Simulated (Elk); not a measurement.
## GaAs: what the settings do to the optical spectrum

How far do the settings move the optical read-outs of GaAs?

Method: DFT, PBE, all-electron APW+lo, Dirac cores, scalar-relativistic bands, independent-particle optical response without local fields, in Elk 11.2.3 (patched build).

## 1. The structure

It takes space group F-43m (No. 216, cubic). Conventional cell: a = 5.654 Å, b = 5.654 Å, c = 5.654 Å, α = 90.00°, β = 90.00°, γ = 90.00°. Nearest to As lie 4 Ga at 2.45 Å. Nearest to Ga lie 4 As at 2.45 Å. Farther neighbours are not listed.

## 2. Ground state

First the ground state: is it a metal or has it a gap?

This step: DFT, PBE, all-electron APW+lo, Dirac cores, scalar-relativistic bands, ground state (Elk 11.2.3 (patched build)).

File elk.in:

```
tasks
  0
  120

xctype
  20

nempty
  12

lorbcnd
  .true.

rgkmax
  7.0

swidth
  0.0018375

maxscl
  100

epsengy
  1e-05

sppath
  './'

avec
  0.000000000000 5.341972295398 5.341972295398
  5.341972295398 0.000000000000 5.341972295398
  5.341972295398 5.341972295398 0.000000000000

atoms
  2
  'As.in'
  1
  0.750000000000 0.750000000000 0.750000000000   0.000 0.000 0.000
  'Ga.in'
  1
  0.000000000000 0.000000000000 0.000000000000   0.000 0.000 0.000

ngridk
  11 11 11
```

Run with:

```
$ OMP_NUM_THREADS=4 elk
```

Numbers of over 12 decimals in the logs are rounded to 6 here.

Output:

```text
┌─────────────────────────┐
│ Elk code version 11.2.3 │
└─────────────────────────┘

All units are atomic (Hartree, Bohr, etc.)

┌─────────────────────────────────────────────────┐
│ Ground-state run starting from atomic densities │
└─────────────────────────────────────────────────┘

Lattice vectors :
   0.000000000       5.341972295       5.341972295
   5.341972295       0.000000000       5.341972295
   5.341972295       5.341972295       0.000000000

Reciprocal lattice vectors :
 -0.5880960214      0.5880960214      0.5880960214
[...]
species : 1 (As)
   atom 1                    :    31.27790718     (  0.2836605633E-03)
  species : 2 (Ga)
   atom 1                    :    29.48977976     (  0.1356676669E-02)
 total in muffin-tins        :    60.76768694
 total calculated charge     :    63.99830007
 total charge                :    64.00000000
 error                       :   0.1699934743E-02

┌──────────────────────────────┐
│ Self-consistent loop stopped │
└──────────────────────────────┘

Warning : core states of species 1 leak from the muffin-tin :   0.2836605633E-03

Warning : core states of species 2 leak from the muffin-tin :   0.1356676669E-02

Wrote STATE.OUT
[key lines of the parts left out:]
total energy                :     -4205.2362300420
```

Wall time 19 s (4 threads of Arm Neoverse V2, shared host); peak memory 0.11 GiB.

Read-outs, printed or worked out from the files:

| Quantity | Value |
| --- | --- |
| total energy | -4205 Ha |
| Fermi energy | 5.081 eV |
| DOS at the Fermi level | 7.44e-4 states/eV/cell |
| gap on the k-mesh | 0.5171 eV |
| direct gap on the mesh | 0.5171 eV |

There is a gap, 0.52 eV on this mesh (points off the mesh can give less), so no carriers' term is needed.

## 3. Independent particles

The spectrum is a sum over vertical transitions between filled and empty bands at the fixed density, so many empty bands are needed.

This step: DFT, PBE, all-electron APW+lo, Dirac cores, scalar-relativistic bands, independent-particle optical response without local fields (Elk 11.2.3 (patched build)).

elk.in: that of step 2 with these lines changed.

```diff
@@ -1,4 +1,6 @@
 tasks
-  0
-  120
+  121
+
+optcomp
+  1 1
 
@@ -17,9 +19,7 @@
 swidth
-  0.0018375
+  0.0055124
 
-maxscl
-  100
-
-epsengy
-  1e-05
+wplot
+  400 100 0
+  0.0 0.51449
```

Run with:

```
$ OMP_NUM_THREADS=4 elk
```

Output:

```text
┌─────────────────────────────────┐
│ Elk code version 11.2.3 started │
└─────────────────────────────────┘

Info(readinput): the functional depends on the density's gradient
 muffin-tin radial points multiplied by    2.00000
 (not where nrmtscf is given)

┌────────────────────┐
│ Current task : 121 │
└────────────────────┘
Info(checkmt): changed muffin-tin radius of species 1 (As) from   2.4000 to   2.2881
Info(checkmt): changed muffin-tin radius of species 2 (Ga) from   2.4000 to   2.2881

Info(findsymcrys): atomic basis shift (lattice) :
  0.2500000000      0.2500000000      0.2500000000
See GEOMETRY.OUT for new atomic positions

Info(dielectric):
 dielectric tensor written to EPSILON_ij.OUT
 optical conductivity written to SIGMA_ij.OUT
 for components
  i = 1, j = 1

┌──────────────────┐
│ Elk code stopped │
└──────────────────┘
```

The job ended after 1.6 s (4 threads; peak memory 0.04 GiB).

Numbers from this step:

```
electronic dielectric constant ε∞, mean over x, y and z (by symmetry where fewer were run) : 19.01
```

The Im ε, E ∥ x has structure finer than the step of the table below, so its rows give means over 0.5 eV, whole bins alone (the curve runs from 0 to 14.0 eV). Peaks (eV: height): 0.52: 9.57, 2.13: 17.4, 4.09: 27.9, 4.90: 19.3.

Sum at mesh points, not converged in k; values under the direct gap are tails of Lorentzian lines. The Im ε, E ∥ x by photon energy; means over each step:

photon energy (eV), Im ε, E ∥ x and a bar:
```
      0.5        5.9 #######
      1.0        1.9 ##
      1.5        4.5 #####
      2.0       11.1 ##############
      2.5       10.1 ############
      3.0       11.9 ###############
      3.5       12.3 ###############
      4.0       23.8 ##############################
      4.5       14.5 ##################
      5.0       16.4 ####################
      5.5        9.6 ############
      6.0        6.7 ########
      6.5        5.8 #######
      7.0        4.8 ######
      7.5        2.9 ###
      8.0        2.7 ###
      8.5        2.2 ##
      9.0        2.0 ##
      9.5        1.7 ##
     10.0        1.2 #
     10.5        1.1 #
     11.0        1.0 #
     11.5        0.7 
     12.0        0.6 
     12.5        0.5 
     13.0        0.5 
     13.5        0.4
```

## 4. Scissors of 0.25 eV

The gap is opened by hand; the transitions move up and the static response falls.

elk.in: that of step 3 with these lines changed.

```diff
@@ -25,2 +25,5 @@
 
+scissor
+  0.009187
+
 sppath
```

Run with:

```
$ OMP_NUM_THREADS=4 elk
```

Output:

```text
┌─────────────────────────────────┐
│ Elk code version 11.2.3 started │
└─────────────────────────────────┘

Info(readinput): the functional depends on the density's gradient
 muffin-tin radial points multiplied by    2.00000
 (not where nrmtscf is given)

┌────────────────────┐
│ Current task : 121 │
└────────────────────┘
Info(checkmt): changed muffin-tin radius of species 1 (As) from   2.4000 to   2.2881
Info(checkmt): changed muffin-tin radius of species 2 (Ga) from   2.4000 to   2.2881

Info(findsymcrys): atomic basis shift (lattice) :
  0.2500000000      0.2500000000      0.2500000000
See GEOMETRY.OUT for new atomic positions

Info(dielectric):
 dielectric tensor written to EPSILON_ij.OUT
 optical conductivity written to SIGMA_ij.OUT
 for components
  i = 1, j = 1

┌──────────────────┐
│ Elk code stopped │
└──────────────────┘
```

The job ended after 1.6 s (4 threads; peak memory 0.04 GiB; 6.5 s of CPU time).

Read-outs, printed or worked out from the files:

* electronic dielectric constant ε∞, mean over x, y and z (by symmetry where fewer were run): 16.58

The Im ε has structure finer than the step of the table below, so its rows give means over 0.5 eV, whole bins alone (the curve runs from 0 to 14.0 eV). Peaks (eV: height): base run 0.52: 9.57, 2.13: 17.4, 4.09: 27.9, 4.90: 19.3; scissors of 0.25 eV 0.77: 9.74, 2.38: 17.4, 4.34: 27.9, 5.18: 19.3.

The runs together. Table of Im ε by photon energy; means over each step:

| photon energy (eV) | base run | scissors of 0.25 eV |
| --- | --- | --- |
| 0.5 | 5.91 | 3.41 |
| 1.0 | 1.85 | 4.39 |
| 1.5 | 4.55 | 2.61 |
| 2.0 | 11.1 | 6.35 |
| 2.5 | 10.1 | 12.5 |
| 3.0 | 11.9 | 11.0 |
| 3.5 | 12.3 | 11.5 |
| 4.0 | 23.8 | 17.3 |
| 4.5 | 14.5 | 21.4 |
| 5.0 | 16.4 | 15.7 |
| 5.5 | 9.59 | 12.1 |
| 6.0 | 6.69 | 8.53 |
| 6.5 | 5.83 | 5.97 |
| 7.0 | 4.79 | 5.56 |
| 7.5 | 2.88 | 3.60 |
| 8.0 | 2.68 | 2.70 |
| 8.5 | 2.15 | 2.35 |
| 9.0 | 2.03 | 2.18 |
| 9.5 | 1.73 | 1.90 |
| 10.0 | 1.21 | 1.39 |
| 10.5 | 1.08 | 1.12 |
| 11.0 | 0.962 | 1.09 |
| 11.5 | 0.736 | 0.814 |
| 12.0 | 0.603 | 0.683 |
| 12.5 | 0.550 | 0.573 |
| 13.0 | 0.487 | 0.502 |
| 13.5 | 0.423 | 0.466 |

ε∞ goes from 19.0 to 16.6, at about the same cost with the bands' step included (this step alone took 1.6 s, against 1.6 s).

## 5. Scissors of 0.5 eV

A scissors shift moves all empty bands up rigidly, as a cheap stand-in for the quasiparticle correction.

elk.in: that of step 4 with these lines changed.

```diff
@@ -26,3 +26,3 @@
 scissor
-  0.009187
+  0.018375
```

Run with:

```
$ OMP_NUM_THREADS=4 elk
```

Output:

```text
┌─────────────────────────────────┐
│ Elk code version 11.2.3 started │
└─────────────────────────────────┘

Info(readinput): the functional depends on the density's gradient
 muffin-tin radial points multiplied by    2.00000
 (not where nrmtscf is given)

┌────────────────────┐
│ Current task : 121 │
└────────────────────┘
Info(checkmt): changed muffin-tin radius of species 1 (As) from   2.4000 to   2.2881
Info(checkmt): changed muffin-tin radius of species 2 (Ga) from   2.4000 to   2.2881

Info(findsymcrys): atomic basis shift (lattice) :
  0.2500000000      0.2500000000      0.2500000000
See GEOMETRY.OUT for new atomic positions

Info(dielectric):
 dielectric tensor written to EPSILON_ij.OUT
 optical conductivity written to SIGMA_ij.OUT
 for components
  i = 1, j = 1

┌──────────────────┐
│ Elk code stopped │
└──────────────────┘
```

Run time: 1.6 s. Hardware: 4 threads; peak memory 0.04 GiB; 6.5 s of CPU time.

Read-outs, printed or worked out from the files:

- electronic dielectric constant ε∞, mean over x, y and z (by symmetry where fewer were run): 14.96

The Im ε has structure finer than the step of the table below, so its rows give means over 0.25 eV, whole bins alone (the curve runs from 0 to 14.0 eV). Peaks (eV: height): base run 0.525: 9.57, 2.135: 17.4, 4.095: 27.9, 4.900: 19.3; scissors of 0.5 eV 1.015: 9.82, 2.625: 17.4, 4.620: 27.9, 5.425: 19.3.

The runs together. Table of Im ε by photon energy; means over each step:

```csv
photon energy (eV),base run,scissors of 0.5 eV
0.25,2.34,0.293
0.50,7.89,0.824
0.75,3.49,2.72
1.00,1.61,8.14
1.25,2.15,3.65
1.50,5.26,1.73
1.75,5.25,2.24
2.00,11.8,5.33
2.25,13.0,5.30
2.50,9.64,11.8
2.75,11.0,13.0
3.00,12.0,9.68
3.25,11.6,11.0
3.50,11.4,12.0
3.75,16.9,11.6
4.00,25.3,11.4
4.25,22.6,16.9
4.50,12.5,25.3
4.75,15.8,22.6
5.00,17.8,12.6
5.25,11.3,15.8
5.50,9.28,17.8
5.75,9.05,11.3
6.00,6.26,9.28
6.25,6.02,9.06
6.50,5.77,6.26
6.75,5.63,6.03
7.00,4.95,5.77
7.25,3.38,5.64
7.50,2.93,4.96
7.75,2.60,3.38
8.00,2.79,2.93
8.25,2.32,2.61
8.50,2.04,2.80
8.75,2.33,2.32
9.00,1.94,2.04
9.25,1.93,2.33
9.50,1.78,1.94
9.75,1.33,1.93
10.00,1.22,1.79
10.25,1.11,1.33
10.50,1.06,1.22
10.75,1.13,1.11
11.00,0.969,1.06
11.25,0.782,1.14
11.50,0.749,0.971
11.75,0.680,0.784
12.00,0.597,0.751
12.25,0.570,0.682
12.50,0.560,0.599
12.75,0.486,0.572
13.00,0.494,0.562
13.25,0.471,0.487
13.50,0.416,0.496
13.75,0.410,0.472
```

ε∞ goes from 19.0 to 15.0, at about the same cost with the bands' step included (this step alone took 1.6 s, against 1.6 s).

## 6. Scissors of 0.75 eV

elk.in: that of step 5 with these lines changed.

```diff
@@ -26,3 +26,3 @@
 scissor
-  0.018375
+  0.027562
```

Run with:

```
$ OMP_NUM_THREADS=4 elk
```

Output:

```text
┌─────────────────────────────────┐
│ Elk code version 11.2.3 started │
└─────────────────────────────────┘

Info(readinput): the functional depends on the density's gradient
 muffin-tin radial points multiplied by    2.00000
 (not where nrmtscf is given)

┌────────────────────┐
│ Current task : 121 │
└────────────────────┘
Info(checkmt): changed muffin-tin radius of species 1 (As) from   2.4000 to   2.2881
Info(checkmt): changed muffin-tin radius of species 2 (Ga) from   2.4000 to   2.2881

Info(findsymcrys): atomic basis shift (lattice) :
  0.2500000000      0.2500000000      0.2500000000
See GEOMETRY.OUT for new atomic positions

Info(dielectric):
 dielectric tensor written to EPSILON_ij.OUT
 optical conductivity written to SIGMA_ij.OUT
 for components
  i = 1, j = 1

┌──────────────────┐
│ Elk code stopped │
└──────────────────┘
```

Wall time 1.6 s (4 threads); peak memory 0.04 GiB.

This step gave:

| Quantity | Value |
| --- | --- |
| electronic dielectric constant ε∞, mean over x, y and z (by symmetry where fewer were run) | 13.76 |

The Im ε has structure finer than the step of the table below, so its rows give means over 0.25 eV, whole bins alone (the curve runs from 0 to 14.0 eV). Peaks (eV: height): base run 0.525: 9.57, 2.135: 17.4, 4.095: 27.9, 4.900: 19.3; scissors of 0.75 eV 1.260: 9.84, 2.870: 17.4, 4.865: 28.0, 5.670: 19.3.

The runs together. Im ε against photon energy; means over each step:

```
photon energy (eV)  base run  scissors of 0.75 eV
              0.25      2.34                0.165
              0.50      7.89                0.399
              0.75      3.49                0.898
              1.00      1.61                 2.79
              1.25      2.15                 8.17
              1.50      5.26                 3.69
              1.75      5.25                 1.76
              2.00      11.8                 2.26
              2.25      13.0                 5.35
              2.50      9.64                 5.30
              2.75      11.0                 11.9
              3.00      12.0                 13.0
              3.25      11.6                 9.69
              3.50      11.4                 11.0
              3.75      16.9                 12.1
              4.00      25.3                 11.6
              4.25      22.6                 11.4
              4.50      12.5                 16.9
              4.75      15.8                 25.3
              5.00      17.8                 22.6
              5.25      11.3                 12.6
              5.50      9.28                 15.8
              5.75      9.05                 17.8
              6.00      6.26                 11.3
              6.25      6.02                 9.28
              6.50      5.77                 9.06
              6.75      5.63                 6.27
              7.00      4.95                 6.03
              7.25      3.38                 5.78
              7.50      2.93                 5.64
              7.75      2.60                 4.96
              8.00      2.79                 3.38
              8.25      2.32                 2.93
              8.50      2.04                 2.61
              8.75      2.33                 2.80
              9.00      1.94                 2.33
              9.25      1.93                 2.04
              9.50      1.78                 2.34
              9.75      1.33                 1.94
             10.00      1.22                 1.93
             10.25      1.11                 1.79
             10.50      1.06                 1.33
             10.75      1.13                 1.22
             11.00     0.969                 1.11
             11.25     0.782                 1.06
             11.50     0.749                 1.14
             11.75     0.680                0.972
             12.00     0.597                0.785
             12.25     0.570                0.751
             12.50     0.560                0.683
             12.75     0.486                0.600
             13.00     0.494                0.573
             13.25     0.471                0.562
             13.50     0.416                0.488
             13.75     0.410                0.496
```

ε∞ goes from 19.0 to 13.8, at about the same cost with the bands' step included (this step alone took 1.6 s, against 1.6 s).

## 7. Scissors of 1 eV

elk.in: that of step 6 with these lines changed.

```diff
@@ -26,3 +26,3 @@
 scissor
-  0.027562
+  0.036749
```

Run with:

```
$ OMP_NUM_THREADS=4 elk
```

Output:

```text
┌─────────────────────────────────┐
│ Elk code version 11.2.3 started │
└─────────────────────────────────┘

Info(readinput): the functional depends on the density's gradient
 muffin-tin radial points multiplied by    2.00000
 (not where nrmtscf is given)

┌────────────────────┐
│ Current task : 121 │
└────────────────────┘
Info(checkmt): changed muffin-tin radius of species 1 (As) from   2.4000 to   2.2881
Info(checkmt): changed muffin-tin radius of species 2 (Ga) from   2.4000 to   2.2881

Info(findsymcrys): atomic basis shift (lattice) :
  0.2500000000      0.2500000000      0.2500000000
See GEOMETRY.OUT for new atomic positions

Info(dielectric):
 dielectric tensor written to EPSILON_ij.OUT
 optical conductivity written to SIGMA_ij.OUT
 for components
  i = 1, j = 1

┌──────────────────┐
│ Elk code stopped │
└──────────────────┘
```

It took 1.6 s on 4 threads; peak memory 0.04 GiB; 6.5 s of CPU time.

Read-outs, printed or worked out from the files:

* electronic dielectric constant ε∞, mean over x, y and z (by symmetry where fewer were run): 12.81
* main peak of Im epsilon, first axis: 5.104 eV

The Im ε has structure finer than the step of the table below, so its rows give means over 0.25 eV, whole bins alone (the curve runs from 0 to 14.0 eV). Peaks (eV: height): base run 0.525: 9.57, 2.135: 17.4, 4.095: 27.9, 4.900: 19.3; scissors of 1 eV 1.505: 9.82, 3.115: 17.3, 5.110: 28.0, 5.915: 19.3.

The runs together. Table of Im ε by photon energy; means over each step:

```csv
photon energy (eV),base run,scissors of 1 eV
0.25,2.34,0.106
0.50,7.89,0.240
0.75,3.49,0.455
1.00,1.61,0.943
1.25,2.15,2.83
1.50,5.26,8.19
1.75,5.25,3.72
2.00,11.8,1.78
2.25,13.0,2.28
2.50,9.64,5.37
2.75,11.0,5.32
3.00,12.0,11.9
3.25,11.6,13.0
3.50,11.4,9.70
3.75,16.9,11.0
4.00,25.3,12.1
4.25,22.6,11.6
4.50,12.5,11.4
4.75,15.8,16.9
5.00,17.8,25.3
5.25,11.3,22.6
5.50,9.28,12.6
5.75,9.05,15.8
6.00,6.26,17.9
6.25,6.02,11.3
6.50,5.77,9.29
6.75,5.63,9.06
7.00,4.95,6.27
7.25,3.38,6.03
7.50,2.93,5.78
7.75,2.60,5.64
8.00,2.79,4.96
8.25,2.32,3.38
8.50,2.04,2.93
8.75,2.33,2.61
9.00,1.94,2.80
9.25,1.93,2.33
9.50,1.78,2.04
9.75,1.33,2.34
10.00,1.22,1.94
10.25,1.11,1.93
10.50,1.06,1.79
10.75,1.13,1.33
11.00,0.969,1.22
11.25,0.782,1.11
11.50,0.749,1.06
11.75,0.680,1.14
12.00,0.597,0.972
12.25,0.570,0.786
12.50,0.560,0.752
12.75,0.486,0.684
13.00,0.494,0.601
13.25,0.471,0.573
13.50,0.416,0.563
13.75,0.410,0.489
```

ε∞ goes from 19.0 to 12.8, at about the same cost with the bands' step included (this step alone took 1.6 s, against 1.6 s).

(Continued in part 2 of 3.)

[Machine, clock and banner lines and Python warnings are left out of the logs.]

[Logs are printed without paths, hosts, clocks, repeated set-up lines and the standing remarks that a program may print on its own settings, such as how far it seeks lower states.]

[Hosts, paths, dates, database ids (printed as entryN), source tags and the programs' standing remarks are cut or masked in the printed files.]
